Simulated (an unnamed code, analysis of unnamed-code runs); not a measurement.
# Migration in MgSc2S4 (Fd-3m): H_i hop between voids (1.8 Å), charge +1, part 2 of 2

Wanted: path and barrier of a jump of H in MgSc2S4 (Fd-3m) at charge +1. The case: H_i hop between voids (1.8 Å), in a cell of 56 host atoms with 1 H put in.

unnamed code; plane-wave PAW DFT, PBEsol; relaxation of all atoms of a defect supercell at fixed charge in a uniform background.

So far. Step 2 (Relaxation of the start point, charge +1): Among the atoms that came to bonding distance: S49–H57 1.41 Å (from 2.36).

### 3. Relaxation of the end point, charge +1

The end point is relaxed in the same cell and settings, so that the two energies compare. Atoms more than 3.2 Å from the middle of the hop start where the first relaxation left them, the nearer ones on or close to their ideal places, with small random displacements.

qp1.end/input.yaml reads:

```yaml
crystal:
  lattice:
    - [10.5807131, 0.0, 0.0]
    - [0.0, 10.5807131, 0.0]
    - [0.0, 0.0, 10.5807131]
  atoms:
    - { symbol: Mg, position: [0.0, 0.0, 0.0] }
    - { symbol: Mg, position: [0.00078799, 0.49888694, 0.50126044] }
[... 2 atom lines left out ...]
    - { symbol: Mg, position: [0.25, 0.25, 0.25] }
[... 8 atom lines left out ...]
    - { symbol: Sc, position: [0.375, 0.875, 0.125] }
[... 2 atom lines left out ...]
    - { symbol: Sc, position: [0.375, 0.125, 0.875] }
[... 7 atom lines left out ...]
    - { symbol: S, position: [0.38308279, 0.11691721, 0.11691721] }
[... 9 atom lines left out ...]
    - { symbol: S, position: [0.86499078, 0.13500287, 0.13680295] }
[... 1 atom line left out ...]
    - { symbol: S, position: [0.11706371, 0.11698717, 0.38010876] }
[... 4 atom lines left out ...]
    - { symbol: S, position: [0.38308279, 0.88308279, 0.88308279] }
[... 3 atom lines left out ...]
    - { symbol: S, position: [0.13308279, 0.86691721, 0.13308279] }
[... 2 atom lines left out ...]
    - { symbol: S, position: [0.13308279, 0.13308279, 0.86691721] }
[... 3 atom lines left out ...]
    - { symbol: S, position: [0.11700941, 0.38424791, 0.11650897] }
[... 3 atom lines left out ...]
    - { symbol: H, position: [0.2423, 0.0, 0.0] }
total_charge: 1
basis:
  ecutwfc: 420
  xc_grid: 2
hamiltonian:
  xc: pbesol
kpoints:
  mp_grid: { grid: [1, 1, 1], shift: [0.25, 0.25, 0.25] }
scf:
  occupations: { method: fixed }
  max_iter: 120
output:
  forces: true
relax:
  f_tol: 0.02
  max_steps: 70
  random_displacement: { amplitude: 0.01, seed: 3630 }
```

Started as:

```
$ dft run input.yaml --threads 32 --pin off --max-ram 84787MiB --backend cuda --events-out ev --progress --plain --runs-dir out --max-vram 78GiB
```

Numbers of over 12 decimals in the logs are rounded to 6 here.

The log of the run:

```text
[...]
Crystal: 57 atoms, lattice volume = 1184.527 Å³
Basis set: ecut = 420 eV, 23031 PW (Γ), exchange–correlation on 144×144×144 points (8 copies of the dense FFT grid, shifted against one another)
Bands: 281, of which v1, the nominal top of the filled ones, is band 224 counted from 1 (223 counted from 0)
Symmetry: 1 space group operations
k-points: 1
[...]
SCF iter   1: F=—  HF=-77517.919124 eV  |F-HF|=—  |Δ(HF+E_count)|=         —  Δρ=7.46e-3  dr2=1.55e0  ethr=1.77e-3  ⟨swp⟩=4.0  Hψ=874  notcnv=0  defer=54
[...]
SCF iter   2: F=—  HF=-77517.589425 eV  |F-HF|=—  |Δ(HF+E_count)|=   3.30e-1  Δρ=2.68e-3  dr2=1.80e-1  ethr=3.47e-4  ⟨swp⟩=3.0  Hψ=400  notcnv=0  defer=54
[...]
SCF iter   7: F=-77517.542087 eV  HF=-77517.542088 eV  |F-HF|=1.18e-6  |Δ(HF+E_count)|=   3.61e-6  Δρ=1.29e-5  dr2=3.59e-6  ethr=2.23e-9  ⟨swp⟩=4.0  Hψ=905  notcnv=0
SCF 1 converged in 7 iterations: F = -77517.542087 eV  dr2 = 3.59e-6
[...]
- { symbol: Sc, position: [0.374581, 0.375791, 0.624322] }
    - { symbol: Sc, position: [0.376286, 0.871772, 0.123704] }
    - { symbol: Sc, position: [0.875133, 0.375061, 0.127256] }
    - { symbol: Sc, position: [0.876205, 0.871232, 0.623696] }
[...]
- { symbol: Sc, position: [0.125354, 0.383986, 0.876461] }
    - { symbol: Sc, position: [0.125131, 0.871410, 0.374068] }
    - { symbol: Sc, position: [0.625191, 0.374391, 0.375588] }
    - { symbol: Sc, position: [0.626406, 0.868315, 0.875441] }
    - { symbol: S, position: [0.379297, 0.116509, 0.108990] }
    - { symbol: S, position: [0.383358, 0.615792, 0.616563] }
    - { symbol: S, position: [0.889684, 0.114261, 0.621363] }
    - { symbol: S, position: [0.882873, 0.616022, 0.117275] }
    - { symbol: S, position: [0.366220, 0.362279, 0.866810] }
    - { symbol: S, position: [0.366737, 0.866037, 0.364731] }
    - { symbol: S, position: [0.867056, 0.365127, 0.368701] }
    - { symbol: S, position: [0.866261, 0.862025, 0.865053] }
[...]
- { symbol: S, position: [0.117641, 0.382182, 0.117089] }
    - { symbol: S, position: [0.118838, 0.881395, 0.616211] }
    - { symbol: S, position: [0.616161, 0.381181, 0.617193] }
    - { symbol: S, position: [0.617177, 0.882190, 0.117424] }
    - { symbol: H, position: [0.214647, 0.116993, -0.022381] }
```

Elapsed: 5.8 s, on 1 × NVIDIA GB200 with 32 threads of Arm Neoverse V2, shared host; peak memory 1.3 GiB; 26 s of CPU time.

The steps of the relaxation:

| step | energy less that of the first step (eV) | largest force component (eV/Å) |
| --- | --- | --- |
| 1 | 0.0000 | 0.6784 |
| 2 | -0.4760 | 0.5503 |
| 3 | -0.7126 | 0.8882 |
| 4 | -1.0530 | 0.7965 |
| 5 | -1.2421 | 1.4010 |
| 6 | -1.4456 | 0.3300 |
| 7 | -1.5148 | 0.1386 |
| 8 | -1.5330 | 0.2913 |
| 9 | -1.5296 | 0.2075 |
| 10 | -1.5446 | 0.0420 |
| 11 | -1.5450 | 0.0223 |
| 12 | -1.5453 | 0.0051 |

Relaxation step 9 was tried and not accepted.

The atoms that moved most (Å, from the sites as typed, ahead of the random displacement):

| atom | dx | dy | dz | length |
| --- | --- | --- | --- | --- |
| H57 | -0.293 | 1.238 | -0.237 | 1.294 |
| Sc17 | 0.249 | -0.007 | -0.099 | 0.268 |
| Mg1 | -0.147 | -0.119 | 0.098 | 0.213 |
| S49 | -0.089 | -0.022 | 0.141 | 0.168 |
| S25 | -0.041 | -0.005 | -0.084 | 0.093 |
| Sc14 | 0.013 | -0.034 | -0.014 | 0.039 |
| S42 | 0.014 | 0.024 | -0.022 | 0.035 |
| S43 | 0.006 | -0.024 | 0.007 | 0.026 |

Neighbours of H57 at the end:

| atom | distance (Å) |
| --- | --- |
| S49 | 1.410 |
| S25 | 2.229 |
| Sc17 | 2.280 |
| Mg1 | 2.793 |
| Sc21 | 3.165 |
| S42 | 3.206 |
| Mg5 | 3.234 |
| S46 | 3.236 |
| S29 | 3.268 |

Among the atoms that came to bonding distance: S49–H57 1.41 Å (from 2.30).

Read from the output:

```yaml
free_energy: -77519.0874 eV
r_m_s_move_of_the_farther_half_of_the_atoms: 0.03144 Å
largest_move_from_the_ideal_geometry_of_this_structure_a_common_shift_of_the_far_atoms_taken_out: 1.315 Å
```

The relaxation gained 1.545 eV and ended with a largest force component of 0.0051 eV/Å. The end lies within 1 meV of the start.

### 4. No path, charge +1

Analysis of the runs above: comparison of two relaxed ends, PBEsol.

It gives:

```
outcome            : both ends relax to one structure
largest difference : 0.006613 Å
energy difference  : -2.15e-5 eV
```

### 5. Summary of results

```json
{
  "outcome": "both ends relax to one structure"
}
```

**Reading.** Start and end relaxed into one structure, so no band was run. The largest move in the relaxations was 1.3 Å. This doesn't show that a second stable place is lacking: the end was set up from the relaxed start, and an atom can slide across on the way. Limits: one k-point off the zone centre stands for the whole zone.

[Logs are printed without paths, hosts, clocks, repeated set-up lines and the standing remarks that a program may print on its own settings, such as how far it seeks lower states.]

[Hosts, paths, dates, database ids (printed as entryN), source tags and the programs' standing remarks are cut or masked in the printed files.]
